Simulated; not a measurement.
# Simulated XPS, UPS and emission spectra of CsClO3, part 3 of 3

What would valence photoemission of CsClO3 look like, and what sets its shape?

DFT, r2SCAN, plane-wave PAW, default files, scalar-relativistic (the session's first sound run).

So far. Step 2 (Self-consistent run, DOS and bands): At this level the gap is 5.89 eV on the path.

### Step 4. With PBEsol

This step: DFT, PBEsol, plane-wave PAW, default files, scalar-relativistic.

The run is repeated with PBEsol on the same cell, to see how much the levels hang on the functional.

The input, input.yaml:

```yaml
crystal:
  lattice:
    - [3.212, 1.8544490646, 2.7513333333]
    - [-3.212, 1.8544490646, 2.7513333333]
    - [0.0, -3.7088981293, 2.7513333333]
  atoms:
    - { symbol: Cs, position: [0.0, 0.0, 0.0] }
    - { symbol: Cl, position: [0.4652, 0.4652, 0.4652] }
    - { symbol: O, position: [0.1505, 0.5216, 0.5216] }
    - { symbol: O, position: [0.5216, 0.5216, 0.1505] }
    - { symbol: O, position: [0.5216, 0.1505, 0.5216] }
kpoints:
  mp_grid: { grid: [6, 6, 6] }
  band_path:
    path:
      - [[0.0, 0.0, 0.0], [0.5, 0.5, 0.5], [0.530466, 0.469534, 0.5]]
      - [[0.5, -0.469534, 0.469534], [0.5, 0.0, 0.0], [0.0, 0.0, 0.0], [0.484767, -0.484767, 0.0]]
      - [[0.515233, 0.0, 0.484767], [0.5, 0.0, 0.5], [0.0, 0.0, 0.0]]
    npoints: 12
scf:
  occupations: { method: fermi_dirac, width: 0.02 }
  n_extra_bands: 14
hamiltonian:
  xc: pbesol
  pseudopotentials: { kind: paw }
output:
  forces: true
  stress: true
  dos:
    projected: true
    de: 0.05
    e_range: [-30, 12]
    nscf_kmesh: { grid: [10, 10, 10] }
  fatbands: true
```

Started as:

```
$ dft run input.yaml --threads 2 --pin off --max-ram 4096MiB --backend cpu --events-out ev --progress --plain --runs-dir out
```

Numbers of over 12 decimals in the logs are rounded to 6 here.

Log:

```text
[...]
Crystal: 5 atoms, lattice volume = 98.330 Å³
Basis set: ecut = 420 eV, 1947 PW (Γ), exchange–correlation on 64×64×64 points (8 copies of the dense FFT grid, shifted against one another)
Bands: 31, of which v1, the nominal top of the filled ones, is band 17 counted from 1 (16 counted from 0)
Symmetry: 6 space group operations
[...]
k-points: 32 of 216 (time reversal used)
[...]
SCF iter   1: F=—  HF=-8325.594819 eV  |F-HF|=—  |Δ(HF+E_count)|=         —  Δρ=7.40e-3  dr2=3.77e-2  ethr=1.77e-3  ⟨swp⟩=6.2  Hψ=5398  notcnv=0  defer=81
[...]
SCF iter   6: F=-8325.588360 eV  HF=-8325.588360 eV  |F-HF|=1.43e-7  |Δ(HF+E_count)|=   3.40e-6  Δρ=8.18e-6  dr2=4.88e-8  ethr=2.94e-10  ⟨swp⟩=10.6  Hψ=5925  notcnv=0
SCF 1 converged in 6 iterations: F = -8325.588360 eV  dr2 = 4.88e-8
[...]
SCF converged after 6 iterations
Free energy (F): -8325.588360 eV
[...]
Internal energy: -8325.588360 eV  (E = F + TS)
E sigma→0 (E₀):  -8325.588360 eV
Fermi energy:    5.836015 eV
[...]
--- Forces (eV/Å), atoms counted from 1 ---
  atom   1  Cs     0.00000000     0.00000000    -0.00546984
  atom   2  Cl     0.00000000    -0.00000000     1.06777252
  atom   3  O     -0.61682740    -0.35612547    -0.35408834
  atom   4  O      0.00000000     0.71225093    -0.35408834
  atom   5  O      0.61682740    -0.35612547    -0.35408834
  max |Σ_I F_I| component: 3.77e-5 eV/Å
--- Stress (GPa, compression-positive) ---
        2.046283      -0.000000       0.000000
        0.000000       2.046283       0.000000
        0.000000       0.000000       0.951880
  P = ⅓ Tr σ = 1.6815 GPa (16.815 kbar)
--- Band table (eV; the first three rows and the last of 32) ---
  k-point 0: bands = [... 13 lower, 1.6835, 1.6835, 2.5400, 2.6837, 9.1419, 9.7964, 9.7964, 10.3378, ... 10 higher]
  k-point 1: bands = [... 13 lower, 1.6185, 1.6337, 2.5401, 2.7449, 9.3363, 9.8746, 9.9343, 10.3435, ... 10 higher]
  k-point 2: bands = [... 13 lower, 1.5296, 1.5763, 2.5356, 2.8138, 9.2928, 10.0294, 10.1540, 10.3793, ... 10 higher]
  k-point 31: bands = [... 13 lower, 1.7968, 1.7968, 2.8103, 3.1448, 8.5319, 8.5319, 9.2453, 11.9292, ... 10 higher]
```

It took 52 s on 2 threads of Arm Neoverse N1, shared host; peak memory 0.44 GiB; 1.7 min of CPU time.

Numbers from this step:

```yaml
free_energy: -8325.5884 eV
fermi_energy: 5.836 eV
pressure: 1.681 GPa
gap_on_the_k_mesh: 5.387 eV
share_of_occupied_states_in_no_projected_shell: 0.0157 of the occupied states in the window
gap_on_the_path: 5.387 eV
least_direct_gap_on_the_path: 5.387 eV
valence_top_on_path: 0 eV
```

The electronic bands at the labelled points (eV, zero at the valence-band maximum; v1 is the highest filled band, c1 the lowest empty one):

| point | v4 | v3 | v2 | v1 | c1 | c2 |
| --- | --- | --- | --- | --- | --- | --- |
| Γ | -1.46 | -1.46 | -0.60 | -0.46 | 6.00 | 6.65 |
| halfway | -1.46 | -1.46 | -0.47 | -0.34 | 6.19 | 6.19 |
| T | -1.35 | -1.35 | -0.34 | 0.00 | 5.39 | 5.39 |
| halfway | -1.35 | -1.35 | -0.34 | 0.00 | 5.39 | 5.39 |
| H2 | -1.35 | -1.35 | -0.34 | 0.00 | 5.39 | 5.39 |
| jump to H0 | -1.35 | -1.35 | -0.34 | 0.00 | 5.39 | 5.39 |
| halfway | -1.43 | -1.37 | -0.48 | -0.14 | 5.72 | 6.06 |
| L | -1.67 | -1.56 | -0.61 | -0.31 | 5.97 | 6.95 |
| halfway | -1.56 | -1.56 | -0.61 | -0.36 | 6.25 | 6.81 |
| Γ | -1.46 | -1.46 | -0.60 | -0.46 | 6.00 | 6.65 |
| halfway | -1.63 | -1.47 | -0.59 | -0.27 | 6.21 | 6.68 |
| S0 | -1.38 | -1.33 | -0.44 | -0.22 | 5.71 | 5.74 |
| jump to S2 | -1.38 | -1.33 | -0.44 | -0.22 | 5.71 | 5.74 |
| halfway | -1.38 | -1.33 | -0.44 | -0.22 | 5.71 | 5.73 |
| F | -1.38 | -1.33 | -0.44 | -0.22 | 5.71 | 5.73 |
| halfway | -1.61 | -1.39 | -0.54 | -0.32 | 6.16 | 6.35 |
| Γ | -1.46 | -1.46 | -0.60 | -0.46 | 6.00 | 6.65 |

Of the projections kept (Cs s, Cs p, Cl s, Cl p, O s, O p, not projected), the largest for each band there; the rest of the weight can lie on other orbitals:

| point | v4 | v3 | v2 | v1 | c1 | c2 |
| --- | --- | --- | --- | --- | --- | --- |
| Γ | O p 0.92 | O p 0.92 | O p 0.99 | O p 0.73 | Cs s 0.58 | not projected 0.91 |
| T | O p 0.93 | O p 0.93 | O p 1.00 | O p 0.69 | Cl p 0.43 | Cl p 0.43 |
| H2 | O p 0.93 | O p 0.93 | O p 1.00 | O p 0.69 | Cl p 0.43 | Cl p 0.43 |
| H0 | O p 0.93 | O p 0.93 | O p 1.00 | O p 0.69 | Cl p 0.43 | Cl p 0.43 |
| L | O p 0.95 | O p 0.90 | O p 0.98 | O p 0.72 | Cl p 0.36 | not projected 0.46 |
| Γ | O p 0.92 | O p 0.92 | O p 0.99 | O p 0.73 | Cs s 0.58 | not projected 0.91 |

This run's widths, added to any smearing of the DOS itself: Gaussian 0.15 eV, Lorentzian 0.05 eV plus 0.03 an eV of depth. The intensity by binding energy, zero at the valence-band maximum; values in % of the maximum within 13 eV:

| binding energy (eV) | 150 eV | 1486.7 eV | 2984.3 eV | 5950 eV |
| --- | --- | --- | --- | --- |
| -1 | 0.433 | 0.127 | 0.0994 | 0.0901 |
| 0 | 11.9 | 2.53 | 1.64 | 1.28 |
| 1 | 4.89 | 0.493 | 0.279 | 0.212 |
| 2 | 4.35 | 0.498 | 0.313 | 0.257 |
| 3 | 25.6 | 1.89 | 0.919 | 0.644 |
| 4 | 1.22 | 0.937 | 0.861 | 0.834 |
| 5 | 2.40 | 4.47 | 4.35 | 4.30 |
| 6 | 24.7 | 58.2 | 57.6 | 57.3 |
| 7 | 30.4 | 14.4 | 10.3 | 8.55 |
| 8 | 2.55 | 1.56 | 1.22 | 1.07 |
| 9 | 1.25 | 0.889 | 0.688 | 0.597 |
| 10 | 4.29 | 3.00 | 2.12 | 1.67 |
| 11 | 10.0 | 6.89 | 4.77 | 3.68 |
| 12 | 1.03 | 0.750 | 0.553 | 0.467 |
| 13 | 0.537 | 0.419 | 0.327 | 0.302 |
| 14 | 0.463 | 0.383 | 0.311 | 0.305 |
| 15 | 0.533 | 0.462 | 0.384 | 0.392 |
| 16 | 0.777 | 0.697 | 0.589 | 0.618 |
| 17 | 1.50 | 1.39 | 1.19 | 1.28 |
| 18 | 4.81 | 4.69 | 4.13 | 4.55 |
| 19 | 50.1 | 47.5 | 41.3 | 45.0 |
| 20 | 8.45 | 6.91 | 5.56 | 5.64 |
| 21 | 2.12 | 1.81 | 1.47 | 1.49 |
| 22 | 1.28 | 1.11 | 0.885 | 0.854 |
| 23 | 1.75 | 1.52 | 1.17 | 1.03 |
| 24 | 8.76 | 7.61 | 5.70 | 4.69 |
| 25 | 6.41 | 5.57 | 4.17 | 3.44 |

Maxima picked by a test of local sharpness, so broad peaks and shoulders can be missing; peaks within 0.45 eV of a curve's cut are left out. Valence peaks, by row:

| photon energy (eV) | binding energy (eV) | height (% of the maximum within 13 eV) | main shell | its share (%) |
| --- | --- | --- | --- | --- |
| 150 | 24.45 | 18.23 | O 2s | 50.78 |
| 150 | 19.15 | 58.96 | O 2s | 70.61 |
| 150 | 10.6 | 34.45 | O 2s | 61.42 |
| 150 | 7.202 | 35.96 | O 2p | 43.06 |
| 150 | 6.602 | 67.56 | O 2p | 46.38 |
| 150 | 5.802 | 34.72 | Cs 5p | 45.22 |
| 150 | 2.702 | 76.99 | O 2p | 99.03 |
| 150 | 1.452 | 100 | O 2p | 97.49 |
| 150 | 0.5024 | 68.44 | O 2p | 98.12 |
| 150 | 0.3024 | 63.31 | O 2p | 84.22 |
| 1487 | 24.45 | 15.85 | Cl 3s | 61.35 |
| 1487 | 19.1 | 50.54 | O 2s | 48.85 |
| 1487 | 10.6 | 23.72 | O 2s | 54.83 |
| 1487 | 7.152 | 16.64 | Cs 5p | 38.41 |
| 1487 | 6.602 | 32.45 | Cs 5p | 39.24 |
| 1487 | 5.802 | 100 | Cs 5p | 94.27 |
| 1487 | 2.702 | 4.815 | O 2p | 80.96 |
| 1487 | 1.452 | 6.492 | O 2p | 76.79 |
| 1487 | 0.2524 | 12.32 | Cl 3s | 53.24 |
| 2984 | 24.45 | 11.84 | Cl 3s | 68.63 |
| 2984 | 19.05 | 42.61 | Cs 5s | 63.75 |
| 2984 | 10.6 | 16.37 | O 2s | 48.19 |
| 2984 | 7.152 | 11.82 | Cs 5p | 55.55 |
| 2984 | 6.552 | 23.8 | Cs 5p | 56.51 |
| 2984 | 5.802 | 100 | Cs 5p | 96.87 |
| 2984 | 0.2524 | 7.823 | Cl 3s | 70.03 |
| 5950 | 24.45 | 9.69 | Cl 3s | 74.08 |
| 5950 | 19.05 | 45.77 | Cs 5s | 78.27 |
| 5950 | 10.6 | 12.54 | Cl 3s | 52.94 |
| 5950 | 7.152 | 9.722 | Cs 5p | 68.38 |
| 5950 | 6.552 | 19.9 | Cs 5p | 68.41 |
| 5950 | 5.802 | 100 | Cs 5p | 98.04 |
| 5950 | 0.2524 | 6.036 | Cl 3s | 80.2 |

Spectra as before, but with a recipe of its own (widths, and in some runs the light), which changes peak heights and what is resolved: Gaussian 0.15 eV, Lorentzian 0.05 eV plus 0.03 times the binding energy, unpolarised light, analyser at 90°, Fermi edge at 300 K; some photon energies differ too.

The two runs compared:

| quantity | this run | base run | difference |
| --- | --- | --- | --- |
| gap on the path (eV) | 5.3871 | 5.8938 | -0.507 |
| least direct gap on the path (eV) | 5.3871 | 5.8938 | -0.507 |
| gap on the k-mesh (eV) | 5.3871 | 5.8938 | -0.507 |

One result that differs is the gap on the k-mesh, 5.39 eV against 5.89 eV.

At this level the gap is 5.39 eV on the path.

### Step 5. Other settings: basis.xc_grid = 2 and scf.convergence.dr2_threshold = 1e-09

This step: DFT, r2SCAN, plane-wave PAW, default files, scalar-relativistic; changed: basis.xc_grid = 2, scf.convergence.dr2_threshold = 1e-09.

Some settings are changed to see whether the read-outs move.

Changes to input.yaml since step 4:

```diff
@@ -13,8 +13,2 @@
   mp_grid: { grid: [6, 6, 6] }
-  band_path:
-    path:
-      - [[0.0, 0.0, 0.0], [0.5, 0.5, 0.5], [0.530466, 0.469534, 0.5]]
-      - [[0.5, -0.469534, 0.469534], [0.5, 0.0, 0.0], [0.0, 0.0, 0.0], [0.484767, -0.484767, 0.0]]
-      - [[0.515233, 0.0, 0.484767], [0.5, 0.0, 0.5], [0.0, 0.0, 0.0]]
-    npoints: 12
 scf:
@@ -22,4 +16,5 @@
   n_extra_bands: 14
+  convergence: { dr2_threshold: 1.0e-09 }
 hamiltonian:
-  xc: pbesol
+  xc: r2scan
   pseudopotentials: { kind: paw }
@@ -33,2 +28,3 @@
     nscf_kmesh: { grid: [10, 10, 10] }
-  fatbands: true
+basis:
+  xc_grid: 2
```

Log:

```text
Warning: output.stress: scf.convergence.dr2_threshold = 1e-9 eV is looser than the 5e-10 eV advised for a printed stress (1e-10 eV for each atom of the cell: 5). What an SCF threshold leaves in a stress goes as its square root, and in the free energy as the threshold itself, and one threshold admits the most on a small cell: [figures from the program's tests cut] Set scf.convergence.dr2_threshold to 5e-10 eV or tighter. The threshold is an SCF's pass mark: one that does not reach it within its budget of iterations ends unconverged, or closes short of it on a stop that the run arms, and scf.convergence.dr2_threshold's page says what that costs each kind of run
[...]
Crystal: 5 atoms, lattice volume = 98.330 Å³
Basis set: ecut = 500 eV, 2513 PW (Γ), exchange–correlation on 72×72×72 points (8 copies of the dense FFT grid, shifted against one another)
Bands: 31, of which v1, the nominal top of the filled ones, is band 17 counted from 1 (16 counted from 0)
Symmetry: 6 space group operations
[...]
k-points: 32 of 216 (time reversal used)
[...]
SCF iter   1: F=—  HF=-8471.472451 eV  |F-HF|=—  |Δ(HF+E_count)|=         —  Δρ=8.56e-3  dr2=7.59e-2  dr2_τ=4.18e-1  ethr=1.77e-3  ⟨swp⟩=7.2  Hψ=5591  notcnv=0  defer=75
[...]
SCF iter   8: F=-8471.515187 eV  HF=-8471.515187 eV  |F-HF|=5.64e-11  |Δ(HF+E_count)|=   3.21e-9  Δρ=3.64e-7  dr2=8.23e-11  dr2_τ=1.49e-11  ethr=2.94e-12  ⟨swp⟩=11.8  Hψ=5119  notcnv=0
SCF 1 converged in 8 iterations: F = -8471.515187 eV  dr2 = 8.23e-11
[...]
SCF converged after 8 iterations
Free energy (F): -8471.515187 eV
[...]
Internal energy: -8471.515187 eV  (E = F + TS)
E sigma→0 (E₀):  -8471.515187 eV
Fermi energy:    5.802443 eV
[...]
--- Forces (eV/Å), atoms counted from 1 ---
  atom   1  Cs     0.00000000    -0.00000000     0.01165401
  atom   2  Cl    -0.00000000    -0.00000000     0.73324001
  atom   3  O     -0.33184604    -0.19159140    -0.24783751
  atom   4  O      0.00000000     0.38318280    -0.24783751
  atom   5  O      0.33184604    -0.19159140    -0.24783751
  max |Σ_I F_I| component: 1.38e-3 eV/Å
--- Stress (GPa, compression-positive) ---
        1.289329      -0.000000       0.000000
       -0.000000       1.289329       0.000000
        0.000000       0.000000       0.588035
  P = ⅓ Tr σ = 1.0556 GPa (10.556 kbar)
--- Band table (eV; the first three rows and the last of 32) ---
  k-point 0: bands = [... 13 lower, 1.3299, 1.3299, 2.1805, 2.4036, 9.6104, 10.0966, 10.0966, 10.6384, ... 10 higher]
  k-point 1: bands = [... 13 lower, 1.2694, 1.2814, 2.1819, 2.4584, 9.7532, 10.1727, 10.2653, 10.6431, ... 10 higher]
  k-point 2: bands = [... 13 lower, 1.1803, 1.2259, 2.1806, 2.5232, 9.5599, 10.3231, 10.5926, 10.6759, ... 10 higher]
  k-point 31: bands = [... 13 lower, 1.4362, 1.4362, 2.4485, 2.8580, 8.7518, 8.7518, 9.5757, 12.3996, ... 10 higher]
```

Elapsed: 68 s, on 2 threads; peak memory 0.51 GiB.

Numbers from this step:

```
free energy                                    : -8471.5152 eV
Fermi energy                                   : 5.802 eV
pressure                                       : 1.056 GPa
gap on the k-mesh                              : 5.894 eV
share of occupied states in no projected shell : 0.0151 of the occupied states in the window
```

The DOS has structure finer than the step of the table below, so its rows give means over 2 eV, whole bins alone (the curve runs from -27.0 to 14.2 eV). Peaks (eV: height): total -25.5: 17.4, -20.3: 32.0, -19.5: 20, -6.0: 17.1; O 2p -2.7: 13.3, -1.5: 14.8, -0.6: 10.2, -0.2: 6.20; Cs 5p -6.0: 14.5; Cl 3p -20.3: 7.80, -7.4: 2.63, -6.9: 2.43, 6.4: 1.91; O 2s -25.5: 6.44, -20.3: 21.8, -11.3: 3.44.

* holds the states left over by the projection beside any projected weight of its own. DOS against E, zero at the valence-band maximum; means over each step; 7 of 9 lines; values in states/eV/cell:

| E (eV) | total | O 2p | Cs 5p | Cl 3p | O 2s | Cs 6p* | Cl 3s |
| --- | --- | --- | --- | --- | --- | --- | --- |
| -26 | 1.00 | 0.127 | 2.5e-4 | 0.0318 | 0.368 | 0 | 0.444 |
| -24 | 0 | 0 | 0 | 0 | 0 | 0 | 0 |
| -22 | 0 | 0 | 0 | 0 | 0 | 0 | 0 |
| -20 | 3.00 | 0.0956 | 8.3e-4 | 0.488 | 1.39 | 0 | 4.0e-4 |
| -18 | 0 | 0 | 0 | 0 | 0 | 0 | 0 |
| -16 | 0 | 0 | 0 | 0 | 0 | 0 | 0 |
| -14 | 0 | 0 | 0 | 0 | 0 | 0 | 0 |
| -12 | 0.996 | 0.170 | 0.00580 | 0.0989 | 0.454 | 0.00356 | 0.252 |
| -10 | 0.00409 | 6.9e-4 | 0 | 3.2e-4 | 0.00181 | 7.5e-6 | 0.00114 |
| -8 | 1.33 | 0.566 | 0.123 | 0.445 | 0.158 | 0.0175 | 0.00606 |
| -6 | 4.67 | 1.02 | 2.74 | 0.484 | 0.370 | 0.0314 | 0.00627 |
| -4 | 0.180 | 0.167 | 0 | 3.5e-4 | 2.8e-4 | 0.00972 | 3.1e-5 |
| -2 | 3.82 | 3.51 | 0 | 0.0395 | 0.00509 | 0.236 | 0.00153 |
| 0 | 2.00 | 1.70 | 0 | 0.127 | 0.00139 | 0.0734 | 0.0753 |
| 2 | 0 | 0 | 0 | 0 | 0 | 0 | 0 |
| 4 | 0 | 0 | 0 | 0 | 0 | 0 | 0 |
| 6 | 1.64 | 0.498 | 0 | 0.616 | 0.102 | 0.319 | 0.0142 |
| 8 | 3.25 | 0.546 | 0 | 0.414 | 0.0734 | 1.77 | 0.114 |
| 10 | 3.84 | 0.199 | 0 | 0.0885 | 0.0152 | 3.19 | 0.0568 |
| 12 | 1.41 | 0.0265 | 0 | 0.00904 | 0.00275 | 1.28 | 0.00437 |

The two runs compared:

| quantity | this run | base run | difference |
| --- | --- | --- | --- |
| gap on the k-mesh (eV) | 5.8938 | 5.8938 | -3.9e-5 |

The gap on the k-mesh moves by 0.00 eV at most against the base run, so this change doesn't matter for them.

### Step 6. Other settings

This step: DFT, r2SCAN, plane-wave PAW, default files, scalar-relativistic; changed: scf.convergence.dr2_threshold = 0.0001, scf.occupations.method = "cold", scf.occupations.width = 0.2, scf.n_extra_bands = 1.

Other settings are tried.

Changes to input.yaml since step 5:

```diff
@@ -14,5 +14,5 @@
 scf:
-  occupations: { method: fermi_dirac, width: 0.02 }
-  n_extra_bands: 14
-  convergence: { dr2_threshold: 1.0e-09 }
+  occupations: { method: cold, width: 0.2 }
+  n_extra_bands: 1
+  convergence: { dr2_threshold: 0.0001 }
 hamiltonian:
@@ -28,3 +28 @@
     nscf_kmesh: { grid: [10, 10, 10] }
-basis:
-  xc_grid: 2
```

Log:

```text
Warning: scf.convergence.dr2_threshold = 1e-4 eV is looser than this run's default, which is 1e-7 eV or tighter. The error in the forces grows as the threshold's square root, so leave the key out unless less accurate forces are enough
[...]
Crystal: 5 atoms, lattice volume = 98.330 Å³
Basis set: ecut = 500 eV, 2513 PW (Γ), exchange–correlation on 144×144×144 points (64 copies of the dense FFT grid, shifted against one another)
Bands: 18, of which v1, the nominal top of the filled ones, is band 17 counted from 1 (16 counted from 0)
Symmetry: 6 space group operations
[...]
k-points: 32 of 216 (time reversal used)
[...]
SCF iter   1: F=—  HF=-8471.474216 eV  |F-HF|=—  |Δ(HF+E_count)|=         —  Δρ=8.34e-3  dr2=7.18e-2  dr2_τ=4.18e-1  ethr=1.77e-3  ⟨swp⟩=6.4  Hψ=3229  notcnv=0
[...]
SCF iter   5: F=-8471.515167 eV  HF=-8471.515166 eV  |F-HF|=1.40e-6  |Δ(HF+E_count)|=   2.26e-6  S|Δr|=    0.00e0  Δρ=6.47e-5  dr2=4.34e-6  dr2_τ=4.17e-7  ethr=2.10e-7  ⟨swp⟩=7.0  Hψ=2939  notcnv=0
SCF 1 converged in 5 iterations: F = -8471.515167 eV  dr2 = 4.34e-6
[...]
SCF converged after 5 iterations
Stability not checked: this state was not tested for a lower state beside it, because cold or Methfessel-Paxton smearing, or corrected tetrahedra, fill the levels in a way that the test cannot read (fill_not_monotonic; see scf.lower_state_search)
Free energy (F): -8471.515167 eV
[...]
Internal energy: -8471.515167 eV  (E = F + TS)
E sigma→0 (E₀):  -8471.515167 eV
Fermi energy:    5.945274 eV
Step filling:    the computed levels leave a gap of 5.8938 eV = 29.5 smearing widths at the electron count; against every level under it full and every level over it empty, smearing changes F+E_penalty+E_count by +1.04e-99 meV and its σ→0 estimate by -1.80e-95 meV
[...]
--- Forces (eV/Å), atoms counted from 1 ---
  atom   1  Cs     0.00000000    -0.00000000     0.01143535
  atom   2  Cl     0.00000000    -0.00000000     0.73114135
  atom   3  O     -0.33182033    -0.19157656    -0.24771757
  atom   4  O      0.00000000     0.38315311    -0.24771757
  atom   5  O      0.33182033    -0.19157656    -0.24771757
  max |Σ_I F_I| component: 5.76e-4 eV/Å
--- Stress (GPa, compression-positive) ---
        1.288448       0.000000       0.000000
        0.000000       1.288448       0.000000
        0.000000       0.000000       0.586522
  P = ⅓ Tr σ = 1.0545 GPa (10.545 kbar)
--- Band table (eV; the first three rows and the last of 32) ---
  k-point 0: bands = [... 13 lower, 1.3293, 1.3293, 2.1798, 2.4028, 9.6101]
  k-point 1: bands = [... 13 lower, 1.2688, 1.2808, 2.1812, 2.4576, 9.7529]
  k-point 2: bands = [... 13 lower, 1.1797, 1.2253, 2.1799, 2.5224, 9.5592]
  k-point 31: bands = [... 13 lower, 1.4355, 1.4355, 2.4478, 2.8573, 8.7511]
```

Run time: 38 s. Hardware: 2 threads; peak memory 0.53 GiB; 76 s of CPU time.

Residual by cycle:

cycle, log10 residual and a bar from the least value:
```
        1       -1.1 ##############################
        2       -2.2 ######################
        3       -2.9 ##################
        4       -4.1 #########
        5       -5.4
```

The run finished with changed settings (scf.convergence.dr2_threshold = 0.0001, scf.occupations.method = "cold", scf.occupations.width = 0.2 and scf.n_extra_bands = 1); it serves as a test.

The two runs compared:

| quantity | this run | sound run | difference |
| --- | --- | --- | --- |
| free energy (eV) | -8471.5 | -8471.5 | 8.9e-7 |
| energy at zero smearing (eV) | -8471.5 | -8471.5 | 8.9e-7 |
| Fermi energy (eV) | 5.9453 | 5.8025 | 0.143 |
| pressure (GPa) | 1.0545 | 1.0557 | -0.00123 |
| gap on the k-mesh (eV) | 5.8938 | 5.8938 | -6.2e-6 |

### Step 7. Results

* least gap on the mesh and the path: 5.89 eV
* strongest listed peak within 13 eV of the zero, at 1486.7 eV: 5.9 eV binding, mostly Cs 5p
* r²SCAN (1.8 min on 2 threads): gap 5.89 eV, highest Al Kα peak within 13 eV at 5.9 eV (Cs 5p)
* spin–orbit (10 min on 2 threads): gap 5.87 eV, highest Al Kα peak within 13 eV at 5.5 eV (Cs 5p)
* PBEsol (52 s on 2 threads): gap 5.39 eV, highest Al Kα peak within 13 eV at 5.8 eV (Cs 5p)
* other settings (68 s on 2 threads): gap 5.89 eV, highest Al Kα peak within 13 eV at 5.9 eV (Cs 5p)

What this shows: CsClO3 is an insulator or semiconductor at the base level (gap 5.89 eV), and its valence spectrum changes with photon energy as the shells' cross sections do. At 1486.7 eV the valence spectrum has its highest listed peaks within 13 eV at 5.9 eV (Cs 5p) and 6.8 eV (mixed, O 2s leading). The shell named is the one with most of the intensity, cross sections included, not always the one with most states there. With spin-orbit coupling on, the gap on the path moves from 5.89 to 5.87 eV. With PBEsol, the gap on the path moves from 5.89 to 5.39 eV. At 60 eV the area is led by O 2p (77 %), at 9251.7 eV by Cs 5p (42 %). These are Kohn–Sham levels; self-energy shifts and satellites are missing. Each run has its own recipe for the spectra (widths, photon energies, in some runs the light), so peak heights and places can differ between runs for that reason too. Semilocal Kohn–Sham gaps are too small as a rule. Runs of this task that aren't shown: a run on the same cell and settings as one shown.

[Logs are printed without paths, hosts, clocks, repeated set-up lines and the standing remarks that a program may print on its own settings, such as how far it seeks lower states.]

[Hosts, paths, dates, database ids (printed as entryN), source tags and the programs' standing remarks are cut or masked in the printed files.]

[Maps of the electrostatic potential energy from the program leave out the sawtooth potential of an applied field or a dipole correction, so their vacuum need not be flat; work functions include it.]

[Peak lists hold at most the 14 tallest peaks of each spectrum; further lines can be left out.]
